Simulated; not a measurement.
# Bilayer T-TaS2: surface electronic structure, part 2 of 4

How far below the vacuum do the levels of bilayer T-TaS2 lie, and where along the normal do they sit? The plain 1×1 cell leaves out the charge-density wave that the real sheet forms. Spin–orbit coupling is left out of the bands unless a step names it.

DFT, LDA, plane-wave PAW, default files, scalar-relativistic.

So far. Step 2 (The crystal that the slab is cut from): At this lattice the functional leaves a pressure of -5.3 GPa, which narrows the bands against the functional's own equilibrium. At the Fermi level the DOS is 3.25 states/eV a cell, and on the broadened curves Ta 5d holds 69 % of the total there.

## Step 3: Relaxing the atoms

System of this step: TaS2. The cell holds 6 atoms: 4 S and 2 Ta. Its edges and angles: a = 3.382 Å, b = 3.382 Å, c = 24.380 Å, α = 90.0°, β = 90.0°, γ = 120.0°. It derives from TaS2. How the cell was made: sheets cut from a layered crystal; 2 sheets. Regions: L1, 1 atom (1 S); L2, 1 atom (1 Ta); L3, 1 atom (1 S); rest, 3 atoms (2 S and 1 Ta). Vacuum lies along c.

The cut or typed positions aren't at rest, and spectra shift with geometry, so the relaxation comes first. A dispersion term is on, which sets the spacing of the sheets. Its parameters are those fitted for PBE, a rough choice beside LDA, which binds strongly by itself.

File input.yaml:

```yaml
crystal:
  lattice:
    - [3.381812469, 0.0, 0.0]
    - [-1.690906234, 2.928735509, 0.0]
    - [0.0, 0.0, 24.3797108301]
  atoms:
    - { symbol: S, position: [0.333333333, 0.666666667, 0.692367147] }
    - { symbol: Ta, position: [0.666666667, 0.333333333, 0.630242032] }
    - { symbol: S, position: [0.0, 0.0, 0.56807223] }
    - { symbol: S, position: [0.666666667, 0.333333333, 0.43192777] }
    - { symbol: Ta, position: [0.0, 0.0, 0.369757968] }
    - { symbol: S, position: [0.333333333, 0.666666667, 0.307632853] }
kpoints:
  mp_grid: { grid: [12, 12, 1] }
scf:
  occupations: { method: fermi_dirac, width: 0.05 }
  n_extra_bands: 8
hamiltonian:
  xc: lda
  pseudopotentials: { kind: paw }
  dispersion: d3bj
output:
  forces: true
  write_potential: true
  volumetric_format: []
relax:
  f_tol: 0.03
  max_steps: 45
  cell: { fix: [c, alpha, beta] }
```

Command:

```sh
> dft run input.yaml --threads 2 --pin off --max-ram 4096MiB --backend cpu --events-out ev --progress --plain --runs-dir out
```

Numbers of over 12 decimals in the logs are rounded to 6 here.

Output:

```text
Warning: the engine holds no damping parameters fitted to this dispersion correction and functional, so the run takes those fitted to pbe (hamiltonian.dispersion, under Limitations)
[...]
Crystal: 6 atoms, lattice volume = 241.467 Å³
Basis set: ecut = 420 eV, 4761 PW (Γ)
Bands: 33, of which v1, the nominal top of the filled ones, is band 25 counted from 1 (24 counted from 0)
Symmetry: 12 space group operations
[...]
k-points: 19 of 144
[...]
SCF iter   1: F=—  HF=-22851.640162 eV  |F-HF|=—  |Δ(HF+E_count)|=         —  Δρ=6.07e-3  dr2=1.99e-1  ethr=1.77e-3  ⟨swp⟩=8.4  Hψ=3260  notcnv=0  defer=5
[...]
SCF iter   7: F=-22851.607205 eV  HF=-22851.607205 eV  |F-HF|=5.53e-9  |Δ(HF+E_count)|=   1.26e-7  Δρ=1.70e-6  dr2=4.23e-9  ethr=2.00e-10  ⟨swp⟩=10.6  Hψ=4655  notcnv=0
SCF 1 converged in 7 iterations: F = -22851.607205 eV  dr2 = 4.23e-9
[...]
relax step   1: F+E_penalty+E_count = -22851.60720514 eV  Δ(F+E_penalty+E_count) = +0.000e0 eV  max|allowed force component| = 4.594e-1 eV/Å  Δτ_max = 0.0000 Å  P = -3.845 GPa  Ω = 241.467 Å³  fix = [c, alpha, beta]  reactions: c -2.677 GPa  (7 SCF iters, dr2 threshold 1.00e-7 eV, accepted)
Crystal: 6 atoms, lattice volume = 218.278 Å³
Basis set: ecut = 420 eV, 4341 PW (Γ)
[...]
iter 1 solved again at ethr=8.13e-4 eV; its pass at ethr=3.10e-3 eV (dr2=4.07e-1 eV) is discarded
[...]
SCF iter   6: F=-22851.895693 eV  HF=-22851.895692 eV  |F-HF|=2.09e-7  |Δ(HF+E_count)|=   1.05e-6  Δρ=1.46e-5  dr2=4.46e-7  ethr=1.20e-9  ⟨swp⟩=11.5  Hψ=5948  notcnv=0
SCF 2 converged in 6 iterations: F = -22851.895693 eV  dr2 = 4.46e-7
relax step   2: F+E_penalty+E_count = -22851.89569268 eV  Δ(F+E_penalty+E_count) = -2.885e-1 eV  max|allowed force component| = 1.656e-1 eV/Å  Δτ_max = 0.1589 Å  P = +0.473 GPa  Ω = 218.278 Å³  energy of the carried Pulay correction = +1.755e-3 eV  fix = [c, alpha, beta]  reactions: c -1.146 GPa  (6 SCF iters, dr2 threshold 6.00e-7 eV, accepted)
Crystal: 6 atoms, lattice volume = 222.655 Å³
Basis set: ecut = 420 eV, 4449 PW (Γ)
[...]
SCF iter   6: F=-22851.989698 eV  HF=-22851.989697 eV  |F-HF|=1.86e-7  |Δ(HF+E_count)|=   2.63e-6  Δρ=1.09e-5  dr2=2.11e-7  ethr=1.20e-9  ⟨swp⟩=12.8  Hψ=5557  notcnv=0
SCF 3 converged in 6 iterations: F = -22851.989698 eV  dr2 = 2.11e-7
relax step   3: F+E_penalty+E_count = -22851.98969768 eV  Δ(F+E_penalty+E_count) = -9.400e-2 eV  max|allowed force component| = 9.284e-2 eV/Å  Δτ_max = 0.1936 Å  P = -0.190 GPa  Ω = 222.655 Å³  energy of the carried Pulay correction = +1.410e-3 eV  fix = [c, alpha, beta]  reactions: c -0.740 GPa  (6 SCF iters, dr2 threshold 6.00e-7 eV, accepted)
[...]
relax step   4: F+E_penalty+E_count = -22851.98064505 eV  Δ(F+E_penalty+E_count) = +9.053e-3 eV  max|allowed force component| = 3.922e-1 eV/Å  Δτ_max = 0.0757 Å  P = +0.923 GPa  Ω = 224.360 Å³  energy of the carried Pulay correction = +1.277e-3 eV  fix = [c, alpha, beta]  (5 SCF iters, dr2 threshold 5.39e-7 eV, rejected (line search))
[...]
relax step   5: F+E_penalty+E_count = -22851.99519631 eV  Δ(F+E_penalty+E_count) = -5.499e-3 eV  max|allowed force component| = 2.293e-2 eV/Å  Δτ_max = 0.0369 Å  P = -0.056 GPa  Ω = 223.704 Å³  energy of the carried Pulay correction = +1.328e-3 eV  fix = [c, alpha, beta]  reactions: c -0.217 GPa  (8 SCF iters, accepted)
[...]
SCF iter   5: F=-22851.994178 eV  HF=-22851.994178 eV  |F-HF|=2.91e-11  |Δ(HF+E_count)|=  1.35e-10  Δρ=7.05e-8  dr2=1.85e-11  ethr=1.00e-12  ⟨swp⟩=10.7  Hψ=4136  notcnv=0
SCF 6 converged in 5 iterations: F = -22851.994178 eV  dr2 = 1.85e-11
relax step   6: F+E_penalty+E_count = -22851.99417790 eV  Δ(F+E_penalty+E_count) = +1.018e-3 eV  max|allowed force component| = 2.292e-2 eV/Å  Δτ_max = 0.0000 Å  P = -0.059 GPa  Ω = 223.704 Å³  fix = [c, alpha, beta]  reactions: c -0.218 GPa  stress off target by 2.01e-2 GPa on what of the cell is left free  SCF on the basis re-selected at this cell (its energy is not comparable with the rows above)  (5 SCF iters)
basis re-selected at this cell: Δ(F+E_penalty+E_count) = +1.018e-3 eV, ΔP = -0.004 GPa vs the last step (what re-selecting the basis moved, of the pressure what is left beyond the Pulay correction that the steps carried, after the strain that the cell walked since its last selection, with what the two solves' SCF thresholds leave and, on support functions, any second-order correction that the steps lacked; it is no m [...]
WARN: The output density's exchange-correlation potential varies sharply where the density is thin. Do not read a vacuum level from v_tot or v_xc, or from such a field of the output density. On a cell that repeats whose density bears no net charge and no dipole along the vacuum's axis use v_es (v_loc + v_h of the components); under efield.dipole_correction with no amplitude use v_es + v_field, which holds any externa [...]
SCF converged after 5 iterations
Free energy (F): -22851.994178 eV
[...]
Internal energy: -22851.972367 eV  (E = F + TS)
E sigma→0 (E₀):  -22851.983272 eV
Entropy (-TS):   -0.021811 eV (-3.635 meV/atom)
Fermi energy:    2.607207 eV
[...]
--- Forces (eV/Å), atoms counted from 1 ---
  atom   1  S     -0.00000000    -0.00000000    -0.02146448
  atom   2  Ta     0.00000000     0.00000000    -0.02292093
  atom   3  S      0.00000000     0.00000000     0.01202475
  atom   4  S     -0.00000000    -0.00000000    -0.01202475
  atom   5  Ta    -0.00000000    -0.00000000     0.02292093
  atom   6  S      0.00000000     0.00000000     0.02146448
  max |Σ_I F_I| component: 6.94e-18 eV/Å
--- Stress (GPa, compression-positive) ---
        0.020126       0.000000      -0.000000
       -0.000000       0.020126      -0.000000
       -0.000000      -0.000000      -0.218057
  P = ⅓ Tr σ = -0.0593 GPa (-0.593 kbar)
--- Band table (eV; the first three rows and the last of 19) ---
  k-point 0: bands = [... 21 lower, 2.1612, 2.3076, 2.3076, 2.7039, 2.8668, 2.8668, 2.8935, 2.8935, ... 4 higher]
  k-point 1: bands = [... 21 lower, 1.3780, 1.6600, 1.7949, 2.6909, 2.9443, 3.3063, 3.3620, 3.4536, ... 4 higher]
  k-point 2: bands = [... 21 lower, 1.0343, 1.0819, 1.2220, 2.4132, 2.6411, 3.7093, 3.9835, 4.1118, ... 4 higher]
  k-point 18: bands = [... 21 lower, -0.9375, -0.4210, -0.4210, 3.9447, 4.2836, 4.2836, 4.4636, 4.4636, ... 4 higher]
--- Relaxed structure (5 steps of the walk, 4 accepted, 1 SCFs on fresh bases) ---
  F+E_penalty+E_count = -22851.99417790 eV   max|allowed force component| = 2.292e-2 eV/Å   (the final SCF, on the basis selected at the relaxed cell)
  cell:  # Å, volume = 223.7043 Å³
    - [3.255049, -2.7785444095300027e-10, 0]
    - [-1.627525, 2.818955, 0]
    - [0, 0, 24.3797108301]
  atoms:
    - { symbol: S, position: [0.333333, 0.666667, 0.680459] }
    - { symbol: Ta, position: [0.666667, 0.333333, 0.617030] }
    - { symbol: S, position: [-6.568213425351936e-18, -6.568213424704529e-18, 0.553858] }
    - { symbol: S, position: [0.666667, 0.333333, 0.446142] }
    - { symbol: Ta, position: [6.105246046086376e-18, 6.105246045484604e-18, 0.382970] }
    - { symbol: S, position: [0.333333, 0.666667, 0.319541] }
```

Run time: 26 s. Hardware: 2 threads of Intel Xeon Platinum 8259CL at 2.50GHz (Skylake/Cascade Lake), shared host; peak memory 0.59 GiB; 51 s of CPU time.

The steps of the relaxation:

```tsv
step	energy less that of the first step (eV)	largest force component (eV/Å)	pressure (GPa)	volume (Å³)
1	0.0000	0.4594	-3.84	241.47
2	-0.2885	0.1656	0.47	218.28
3	-0.3825	0.0928	-0.19	222.65
4	-0.3734	0.3922	0.92	224.36
5	-0.3880	0.0229	-0.06	223.70
6*	-0.3870	0.0229	-0.06	223.70
```

Relaxation steps marked * repeat the geometry before them on a plane-wave basis chosen anew for their cell, so energy and pressure can jump there. Relaxation step 4 was tried and not accepted.

The run keeps the 12 symmetry operations that it works with, so distortions that break them were not tested.

```tsv
cell as run	before	after	change
a (Å)	3.382	3.255	-3.7 %
b (Å)	3.382	3.255	-3.7 %
```

The atoms that moved most (Å, along periodic axes as changes of fractional coordinates times the final cell, across vacuum about the mean position):

```tsv
atom	dx	dy	dz	length
S4	0.000	0.000	0.347	0.347
S3	0.000	0.000	-0.347	0.347
Ta5	0.000	0.000	0.322	0.322
Ta2	0.000	0.000	-0.322	0.322
S1	0.000	0.000	-0.290	0.290
S6	0.000	0.000	0.290	0.290
```

Final coordinates:

```xyz
6
Lattice="3.2550 0.0000 0.0000 -1.6275 2.8190 0.0000 0.0000 0.0000 24.3797" Properties=species:S:1:pos:R:3
S     0.0000    1.8793   16.5894
Ta    1.6275    0.9397   15.0430
S     0.0000    0.0000   13.5029
S     1.6275    0.9397   10.8768
Ta    0.0000    0.0000    9.3367
S     0.0000    1.8793    7.7903
```

Numbers from this step:

```yaml
free_energy: -22851.9942 eV
energy_at_zero_smearing: -22851.9833 eV
smearing_term_ts: 0.02181 eV
fermi_energy: 2.607 eV
pressure: -0.05927 GPa
work_function_upper_face: 5.362 eV
work_function_lower_face: 5.362 eV
```

The relaxation ends with a largest force component of 0.023 eV/Å.

(Continued in part 3 of 4.)

[Logs are printed without paths, hosts, clocks, repeated set-up lines and the standing remarks that a program may print on its own settings, such as how far it seeks lower states.]

[Hosts, paths, dates, database ids (printed as entryN), source tags and the programs' standing remarks are cut or masked in the printed files.]

[Maps of the electrostatic potential energy from the program leave out the sawtooth potential of an applied field or a dipole correction, so their vacuum need not be flat; work functions include it.]
